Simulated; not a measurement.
# V_B-H2 in BP (F-43m), charge −1

One charge state (−1) of a complex in BP (F-43m), run in a cell of 64 host atoms with 1 B taken out and 2 H put in.

Method: plane-wave PAW DFT, LDA; relaxation and single points of a defect supercell at fixed charge in a uniform background.

## (1) Starting point

The cell holds 65 atoms: 31 B, 32 P and 2 H. Cell: a = 8.981 Å, b = 8.981 Å, c = 8.981 Å, α = 90.0°, β = 90.0°, γ = 90.0°. It derives from BP (space group F-43m). Nearest the centre at fractional (0.500, 0.500, 0.500): H64 at 0.52 Å, H65 at 0.52 Å, P53 at 1.94 Å, P8 at 1.94 Å, P31 at 1.94 Å, P46 at 1.94 Å, B19 at 3.18 Å, B27 at 3.18 Å. The cell carries charge −1.

Known beforehand: the electronic dielectric constant, 9.30, and the static one, 9.45, computed on the host (DFPT, PBEsol, on the LDA cell), and a cell off the functional's own equilibrium shifts the ionic part.

The cell's shortest repeat is 9.0 Å.

## (2) Geometry, LDA

Each atom starts 0.05 Å or so off its site in a random direction: a symmetric start keeps its symmetry, and would miss off-centre moves and Jahn–Teller distortions. Forces are taken at the zone centre alone. The cell holds 1 electron more than the neutral one, with a uniform background that keeps it neutral on the whole.

File qm1.relax_smeared/input.yaml:

```yaml
crystal:
  lattice:
    - [8.98063008, 0.0, 0.0]
    - [0.0, 0.0, -8.98063008]
    - [0.0, 8.98063008, 0.0]
  atoms:
    - { symbol: B, position: [0.0, 0.0, 0.0] }
    - { symbol: B, position: [0.0, 0.25, 0.25] }
    - { symbol: B, position: [0.25, 0.0, 0.25] }
    - { symbol: B, position: [0.25, 0.25, 0.0] }
    - { symbol: P, position: [0.125, 0.125, 0.375] }
    - { symbol: P, position: [0.125, 0.375, 0.125] }
    - { symbol: P, position: [0.375, 0.125, 0.125] }
    - { symbol: P, position: [0.375, 0.375, 0.375] }
    - { symbol: B, position: [0.0, 0.0, 0.5] }
    - { symbol: B, position: [0.0, 0.25, 0.75] }
    - { symbol: B, position: [0.25, 0.0, 0.75] }
    - { symbol: B, position: [0.25, 0.25, 0.5] }
    - { symbol: P, position: [0.125, 0.125, 0.875] }
    - { symbol: P, position: [0.125, 0.375, 0.625] }
    - { symbol: P, position: [0.375, 0.125, 0.625] }
    - { symbol: P, position: [0.375, 0.375, 0.875] }
    - { symbol: B, position: [0.0, 0.5, 0.0] }
    - { symbol: B, position: [0.0, 0.75, 0.25] }
    - { symbol: B, position: [0.25, 0.5, 0.25] }
    - { symbol: B, position: [0.25, 0.75, 0.0] }
    - { symbol: P, position: [0.125, 0.625, 0.375] }
    - { symbol: P, position: [0.125, 0.875, 0.125] }
    - { symbol: P, position: [0.375, 0.625, 0.125] }
    - { symbol: P, position: [0.375, 0.875, 0.375] }
    - { symbol: B, position: [0.0, 0.5, 0.5] }
    - { symbol: B, position: [0.0, 0.75, 0.75] }
    - { symbol: B, position: [0.25, 0.5, 0.75] }
    - { symbol: B, position: [0.25, 0.75, 0.5] }
    - { symbol: P, position: [0.125, 0.625, 0.875] }
    - { symbol: P, position: [0.125, 0.875, 0.625] }
    - { symbol: P, position: [0.375, 0.625, 0.625] }
    - { symbol: P, position: [0.375, 0.875, 0.875] }
    - { symbol: B, position: [0.5, 0.0, 0.0] }
    - { symbol: B, position: [0.5, 0.25, 0.25] }
    - { symbol: B, position: [0.75, 0.0, 0.25] }
    - { symbol: B, position: [0.75, 0.25, 0.0] }
    - { symbol: P, position: [0.625, 0.125, 0.375] }
    - { symbol: P, position: [0.625, 0.375, 0.125] }
    - { symbol: P, position: [0.875, 0.125, 0.125] }
    - { symbol: P, position: [0.875, 0.375, 0.375] }
    - { symbol: B, position: [0.5, 0.0, 0.5] }
    - { symbol: B, position: [0.5, 0.25, 0.75] }
    - { symbol: B, position: [0.75, 0.0, 0.75] }
    - { symbol: B, position: [0.75, 0.25, 0.5] }
    - { symbol: P, position: [0.625, 0.125, 0.875] }
    - { symbol: P, position: [0.625, 0.375, 0.625] }
    - { symbol: P, position: [0.875, 0.125, 0.625] }
    - { symbol: P, position: [0.875, 0.375, 0.875] }
    - { symbol: B, position: [0.5, 0.5, 0.0] }
    - { symbol: B, position: [0.5, 0.75, 0.25] }
    - { symbol: B, position: [0.75, 0.5, 0.25] }
    - { symbol: B, position: [0.75, 0.75, 0.0] }
    - { symbol: P, position: [0.625, 0.625, 0.375] }
    - { symbol: P, position: [0.625, 0.875, 0.125] }
    - { symbol: P, position: [0.875, 0.625, 0.125] }
    - { symbol: P, position: [0.875, 0.875, 0.375] }
    - { symbol: B, position: [0.5, 0.75, 0.75] }
    - { symbol: B, position: [0.75, 0.5, 0.75] }
    - { symbol: B, position: [0.75, 0.75, 0.5] }
    - { symbol: P, position: [0.625, 0.625, 0.875] }
    - { symbol: P, position: [0.625, 0.875, 0.625] }
    - { symbol: P, position: [0.875, 0.625, 0.625] }
    - { symbol: P, position: [0.875, 0.875, 0.875] }
    - { symbol: H, position: [0.466325, 0.466325, 0.466325] }
    - { symbol: H, position: [0.466325, 0.533675, 0.533675] }
  host:
    repeats: [2, 2, 2]
    atoms:
      - { symbol: B, position: [0.0, 0.0, 0.0] }
      - { symbol: B, position: [0.0, 0.5, 0.5] }
      # ... 6 more atoms of the perfect host
total_charge: -1
basis:
  ecutwfc: 420
  xc_grid: 2
hamiltonian:
  xc: lda
kpoints:
  mp_grid: { grid: [1, 1, 1] }
scf:
  occupations: { method: fermi_dirac, width: 0.01 }
  max_iter: 60
output:
  forces: true
  charged_corrections:
    epsilon: 9.3
    static_epsilon: 9.45
    defect_position: [0.5, 0.5, 0.5]
relax:
  f_tol: 0.01
  max_steps: 80
  random_displacement: { amplitude: 0.05, seed: 9891 }
checkpoint:
  write: "../qm1.relax_smeared.run"
  compress: false
  write_wavefunctions: true
  write_every: 100000
```

Launch:

```console
dft run input.yaml --threads 4 --pin off --max-ram 7536MiB --backend cpu --events-out ev --progress --plain --runs-dir out
```

Numbers of over 12 decimals in the logs are rounded to 6 here.

The log of the run:

```text
[... repeated set-up lines and file paths are left out, and long positions are rounded to six places ...]
Engine: dft, aarch64-unknown-linux-gnu
Pseudopotentials: kind: paw
Pseudopotential: B, paw, valence charge 3, recommended cutoff 420 eV (normal), B.paw
Pseudopotential: P, paw, valence charge 5, recommended cutoff 420 eV (normal), P.paw
Pseudopotential: H, paw, valence charge 1, recommended cutoff 420 eV (normal), H.paw
Functional definition: SPW92
  exchange = slater_x
  correlation = pw_c
Crystal: 65 atoms, lattice volume = 724.303 Å³
Basis set: ecut = 420 eV, 14147 PW (Γ), exchange–correlation on 128×128×128 points (8 copies of the dense FFT grid, shifted against one another)
Bands: 193, of which v1, the nominal top of the filled ones, is band 128 counted from 1 (127 counted from 0)
Symmetry: 1 space group operations
k-points: 1
Non-local potential: B, projectors of the file, l = 0: 2, l = 1: 2, l = 2: 1
Non-local potential: P, projectors of the file, l = 0: 2, l = 1: 2, l = 2: 2
Non-local potential: H, projectors of the file, l = 0: 2, l = 1: 1
PAW form: soft (Blöchl's): semilocal exchange-correlation on the pseudo side does not see the compensation charge
PAW frozen core: B, regenerated for the run's functional, and the local potential with it (the file was generated under x = pbe(κ = 0.804, μ = 0.219515), c = pbe(β = 0.066725))
PAW frozen core: P, regenerated for the run's functional, and the local potential with it (the file was generated under x = pbe(κ = 0.804, μ = 0.219515), c = pbe(β = 0.066725))
PAW one-centre angular grid: B, 110 points (default); XC on 64 Gauss nodes
PAW one-centre angular grid: P, 110 points (default); XC on 64 Gauss nodes
PAW one-centre angular grid: H, 110 points (default); XC on 64 Gauss nodes
Initial density: superposition of atomic densities (neutral atoms scaled as one to the charged cell's electrons: chi_scale 0, normalization atom), corrected by the library's trained network
Initial wavefunctions: pseudopotential atomic-orbital guess
Functional: x = slater, c = lda
SCF iter   1: F=—  HF=-27910.654204 eV  |F-HF|=—  |Δ(HF+E_count)|=         —  Δρ=6.30e-3  dr2=4.82e-1  ethr=1.77e-3  ⟨swp⟩=8.0  Hψ=974  notcnv=0  defer=32
preconditioner: auto → Resta (q_TF=auto, 2.294 Å⁻¹)  ε∞=5.2  [insulator: Δε(μ)=0.468 eV  Ē_g=10.833 eV  σ=0.010 eV  W_gap=1.00  n_scr=146 (ndim 8)  ℏωp=22.1 eV  f_vac=0.000  D(μ)=0.00/eV (n_scr^D=0)  ε∞_Penn≈5.2]
SCF iter   2: F=—  HF=-27910.532125 eV  |F-HF|=—  |Δ(HF+E_count)|=   1.22e-1  Δρ=3.18e-3  dr2=8.33e-2  ethr=1.88e-4  ⟨swp⟩=2.0  Hψ=233  notcnv=0  defer=59
SCF iter   3: F=—  HF=-27910.505889 eV  |F-HF|=—  |Δ(HF+E_count)|=   2.62e-2  Δρ=6.33e-4  dr2=2.32e-3  ethr=3.25e-5  ⟨swp⟩=2.0  Hψ=238  notcnv=0  defer=59
SCF iter   4: F=—  HF=-27910.505990 eV  |F-HF|=—  |Δ(HF+E_count)|=   1.01e-4  Δρ=1.22e-4  dr2=1.24e-4  ethr=9.05e-7  ⟨swp⟩=2.0  Hψ=255  notcnv=0  defer=59
SCF iter   5: F=—  HF=-27910.505971 eV  |F-HF|=—  |Δ(HF+E_count)|=   1.87e-5  Δρ=3.08e-5  dr2=1.02e-5  ethr=4.84e-8  ⟨swp⟩=3.0  Hψ=321  notcnv=0  defer=59
SCF iter   6: F=-27910.505969 eV  HF=-27910.505970 eV  |F-HF|=5.25e-7  |Δ(HF+E_count)|=   1.24e-6  Δρ=8.27e-6  dr2=8.42e-7  ethr=9.77e-10  ⟨swp⟩=5.0  Hψ=541  notcnv=0
SCF 1 converged in 6 iterations: F = -27910.505969 eV  dr2 = 8.42e-7
  greatest PAW one-centre occupation: 0.779 electrons in one spin orbital (limit 2), on the P atom at site 7 (counted from 0), in its partial waves of l = 0
relax step   1: F+E_penalty+E_count = -27910.50596934 eV  Δ(F+E_penalty+E_count) = +0.000e0 eV  max|allowed force component| = 4.142e0 eV/Å  Δτ_max = 0.0000 Å  (6 SCF iters, dr2 threshold 2.50e-6 eV, accepted)
[... the SCF cycles and remarks between the steps are left out from here to the last step ...]
relax step   2: F+E_penalty+E_count = -27912.98272038 eV  Δ(F+E_penalty+E_count) = -2.477e0 eV  max|allowed force component| = 1.707e0 eV/Å  Δτ_max = 0.1947 Å  (5 SCF iters, dr2 threshold 1.00e-4 eV, accepted)
relax step   3: F+E_penalty+E_count = -27913.69256826 eV  Δ(F+E_penalty+E_count) = -7.098e-1 eV  max|allowed force component| = 7.007e-1 eV/Å  Δτ_max = 0.1598 Å  (5 SCF iters, dr2 threshold 1.00e-4 eV, accepted)
relax step   4: F+E_penalty+E_count = -27913.81543953 eV  Δ(F+E_penalty+E_count) = -1.229e-1 eV  max|allowed force component| = 3.362e-1 eV/Å  Δτ_max = 0.2000 Å  (5 SCF iters, dr2 threshold 8.28e-5 eV, accepted)
relax step   5: F+E_penalty+E_count = -27913.84582598 eV  Δ(F+E_penalty+E_count) = -3.039e-2 eV  max|allowed force component| = 2.083e-1 eV/Å  Δτ_max = 0.1154 Å  (5 SCF iters, dr2 threshold 1.91e-5 eV, accepted)
relax step   6: F+E_penalty+E_count = -27913.85423569 eV  Δ(F+E_penalty+E_count) = -8.410e-3 eV  max|allowed force component| = 3.075e-2 eV/Å  Δτ_max = 0.0284 Å  (4 SCF iters, dr2 threshold 9.99e-6 eV, accepted)
relax step   7: F+E_penalty+E_count = -27913.85477993 eV  Δ(F+E_penalty+E_count) = -5.442e-4 eV  max|allowed force component| = 1.683e-2 eV/Å  Δτ_max = 0.0052 Å  (4 SCF iters, accepted)
SCF iter   1: F=—  HF=-27913.854502 eV  |F-HF|=—  |Δ(HF+E_count)|=         —  Δρ=2.97e-4  dr2=5.48e-4  ethr=2.16e-6  ⟨swp⟩=5.0  Hψ=455  notcnv=0  defer=59
SCF iter   2: F=—  HF=-27913.854397 eV  |F-HF|=—  |Δ(HF+E_count)|=   1.04e-4  Δρ=1.53e-4  dr2=1.09e-4  ethr=2.14e-7  ⟨swp⟩=2.0  Hψ=227  notcnv=0  defer=59
SCF iter   3: F=—  HF=-27913.854373 eV  |F-HF|=—  |Δ(HF+E_count)|=   2.41e-5  Δρ=2.68e-5  dr2=5.51e-6  ethr=4.27e-8  ⟨swp⟩=2.0  Hψ=218  notcnv=0  defer=59
SCF iter   4: F=—  HF=-27913.855032 eV  |F-HF|=—  |Δ(HF+E_count)|=   6.58e-4  Δρ=4.84e-6  dr2=1.40e-7  ethr=2.15e-9  ⟨swp⟩=2.0  Hψ=231  notcnv=0  defer=59
SCF iter   5: F=-27913.855031 eV  HF=-27913.855032 eV  |F-HF|=5.92e-9  |Δ(HF+E_count)|=  3.20e-10  Δρ=1.15e-6  dr2=1.24e-8  ethr=3.91e-11  ⟨swp⟩=5.0  Hψ=503  notcnv=0
SCF 8 converged in 5 iterations: F = -27913.855031 eV  dr2 = 1.24e-8
relax step   8: F+E_penalty+E_count = -27913.85503150 eV  Δ(F+E_penalty+E_count) = -2.516e-4 eV  max|allowed force component| = 8.262e-3 eV/Å  Δτ_max = 0.0096 Å  (5 SCF iters, accepted)
NSCF: frozen V_eff on 1 k-points
the band table was solved once a step of the walk had ended and its energy, with any forces and stress, was formed, with the checks that follow a solve (1093 applications of the Hamiltonian). They found nothing against the state; [...]
SCF converged after 5 iterations
Free energy (F): -27913.855031 eV
Harris-Foulkes:  -27913.855032 eV  (|F-HF|=5.92e-9)
Internal energy: -27913.855031 eV  (E = F + TS)
E sigma→0 (E₀):  -27913.855031 eV
Fermi energy:    10.305798 eV
--- Per-component energies (eV) ---
  E_band       = 742.316099
  E_kinetic    = 3986.962949
  E_local      = -2243.534554  (includes V_loc(G=0)·N_el)
  E_nonlocal   = 1500.109419
  E_hartree    = 556.671895
  E_xc         = -3040.483898
  E_vxc        = -3245.895532  (∫ρ·V_xc dr)
  E_paw        = -19539.150722  (= ΣΔE_a)
  E_vpaw       = -368.667943  (= ΣTr[D̂ρ^β])
  E_aug_tail   = -0.002326  (compensation charges beyond the density's cutoff)
  E_ewald      = -9139.603904
  E_core_change = 5.176111  (= ΣΔE_core)
  E_smearing   = -0.000000  (= −TS)
  E_closure    = -0.000000  (closes the sum)
  E_deformation_potential = -16.663039  (in the stress; not in F)
  Σ components = -27913.855031   (vs F -27913.855031, Δ=0.00e0)
--- Forces (eV/Å), atoms counted from 1 ---
  atom   1  B      0.00113091    -0.00017394     0.00007239
  atom   2  B     -0.00026336    -0.00077781     0.00058910
  [... 5 atoms left out ...]
  atom   8  P      0.00687016     0.00607193    -0.00159770
  [... 10 atoms left out ...]
  atom  19  B     -0.00134094    -0.00111993    -0.00030509
  [... 7 atoms left out ...]
  atom  27  B     -0.00275116     0.00375737     0.00003123
  [... 3 atoms left out ...]
  atom  31  P      0.00714022    -0.00047145     0.00544017
  [... 10 atoms left out ...]
  atom  42  B      0.00659764     0.00692519     0.00642661
  [... 1 atom left out ...]
  atom  44  B      0.00167884     0.00037690     0.00139130
  [... 1 atom left out ...]
  atom  46  P     -0.00487124    -0.00322004    -0.00152069
  [... 6 atoms left out ...]
  atom  53  P     -0.00461899    -0.00206857    -0.00413957
  [... 10 atoms left out ...]
  atom  64  H     -0.00202389    -0.00228561     0.00321840
  atom  65  H     -0.00162357     0.00376809    -0.00090919
  max |Σ_I F_I| component: 2.33e-5 eV/Å
--- Charged-cell corrections in eV (Makov–Payne, q = -1.000 e, ε = 9.450) ---
  F (periodic)     = -27913.855031  (uncorrected; the corrections below are reported, never added to it)
  E_corr1          = +0.240707  (monopole, q²α_M/2εL)
  F Makov-Payne    = -27913.614325  (F + E_corr1; no measured alignment; for a localised charge, not one spread in a band: unchecked)
  no potential alignment in this run, which stands beside a crystal: run the host's input off dft write-host-input, and read the two finished runs by dft place-levels (neither reads a slab, a wire or a sheet, whose cell leaves a vacuum)
--- Band table (eV) ---
  k-point 0: bands = ["-6.2812", "-4.8460", "-4.8012", "-4.7942", [... 185 left out ...] "16.0510", "16.0924", "16.1196", "16.1420"]
--- Relaxed structure (8 steps of the walk, 8 accepted, 0 SCFs on fresh bases) ---
  F+E_penalty+E_count = -27913.85503150 eV   max|allowed force component| = 8.262e-3 eV/Å
  atoms:
    - { symbol: B, position: [-0.000417, 0.001470, -0.000997] }
    - { symbol: B, position: [-0.000885, 0.252156, 0.248803] }
    [... 5 atoms left out ...]
    - { symbol: P, position: [0.367840, 0.363466, 0.366986] }
    [... 10 atoms left out ...]
    - { symbol: B, position: [0.250377, 0.500586, 0.249671] }
    [... 7 atoms left out ...]
    - { symbol: B, position: [0.246683, 0.500602, 0.752614] }
    [... 3 atoms left out ...]
    - { symbol: P, position: [0.367660, 0.633788, 0.637044] }
    [... 10 atoms left out ...]
    - { symbol: B, position: [0.500183, 0.251758, 0.748725] }
    [... 1 atom left out ...]
    - { symbol: B, position: [0.750550, 0.249916, 0.500590] }
    [... 1 atom left out ...]
    - { symbol: P, position: [0.626709, 0.375213, 0.625151] }
    [... 6 atoms left out ...]
    - { symbol: P, position: [0.631818, 0.634434, 0.365917] }
    [... 10 atoms left out ...]
    - { symbol: H, position: [0.481374, 0.416309, 0.469004] }
    - { symbol: H, position: [0.480763, 0.533048, 0.582613] }
```

Elapsed: 21 s, on 4 threads of Arm Neoverse V1, shared host; peak memory 0.71 GiB; 74 s of CPU time.

Relaxation path:

```tsv
step	energy less that of the first step (eV)	largest force component (eV/Å)
1	0.0000	4.1423
2	-2.4768	1.7069
3	-3.1866	0.7007
4	-3.3095	0.3362
5	-3.3399	0.2083
6	-3.3483	0.0307
7	-3.3488	0.0168
8	-3.3491	0.0083
```

The atoms that moved most (Å, from the sites as typed, ahead of the random displacement, the mean shift of all atoms taken out):

```tsv
atom	dx	dy	dz	length
H64	0.135	0.023	0.453	0.473
H65	0.129	0.439	0.009	0.457
P31	-0.066	0.107	-0.076	0.147
P8	-0.065	-0.073	0.107	0.145
P53	0.061	-0.082	-0.081	0.131
B57	-0.013	0.034	-0.042	0.055
B34	-0.013	-0.041	0.034	0.055
B50	0.015	-0.030	-0.030	0.045
```

The largest force component ends at 0.0083 eV/Å, within the tolerance of 0.01 eV/Å. The energy fell by 3.35 eV, counted from the randomly displaced start.

The atoms nearest to the centre after the run:

```tsv
atom	distance (Å)
H65	0.818
H64	0.819
P46	1.953
P53	2.076
P8	2.083
P31	2.091
B42	3.156
B19	3.175
B44	3.179
B28	3.179
B58	3.181
B51	3.193
B59	3.195
B12	3.211
B27	3.213
B50	3.219
```

Neighbours of the added atoms: H64: P8 1.45, H65 1.46, P46 1.95 Å; H65: P31 1.45, H64 1.46, P46 1.97 Å.

(Continued in part 2 of 2.)

[Logs are printed without paths, hosts, clocks, repeated set-up lines and the standing remarks that a program may print on its own settings, such as how far it seeks lower states.]

[Hosts, paths, dates, database ids (printed as entryN), source tags and the programs' standing remarks are cut or masked in the printed files.]

[A defect's name tells the site on which it was built; relaxed atoms can leave that site.]

[For some hosts the program warned that the k-mesh of the response run may be too coarse for force constants and the static dielectric constant; such warnings are not shown here.]
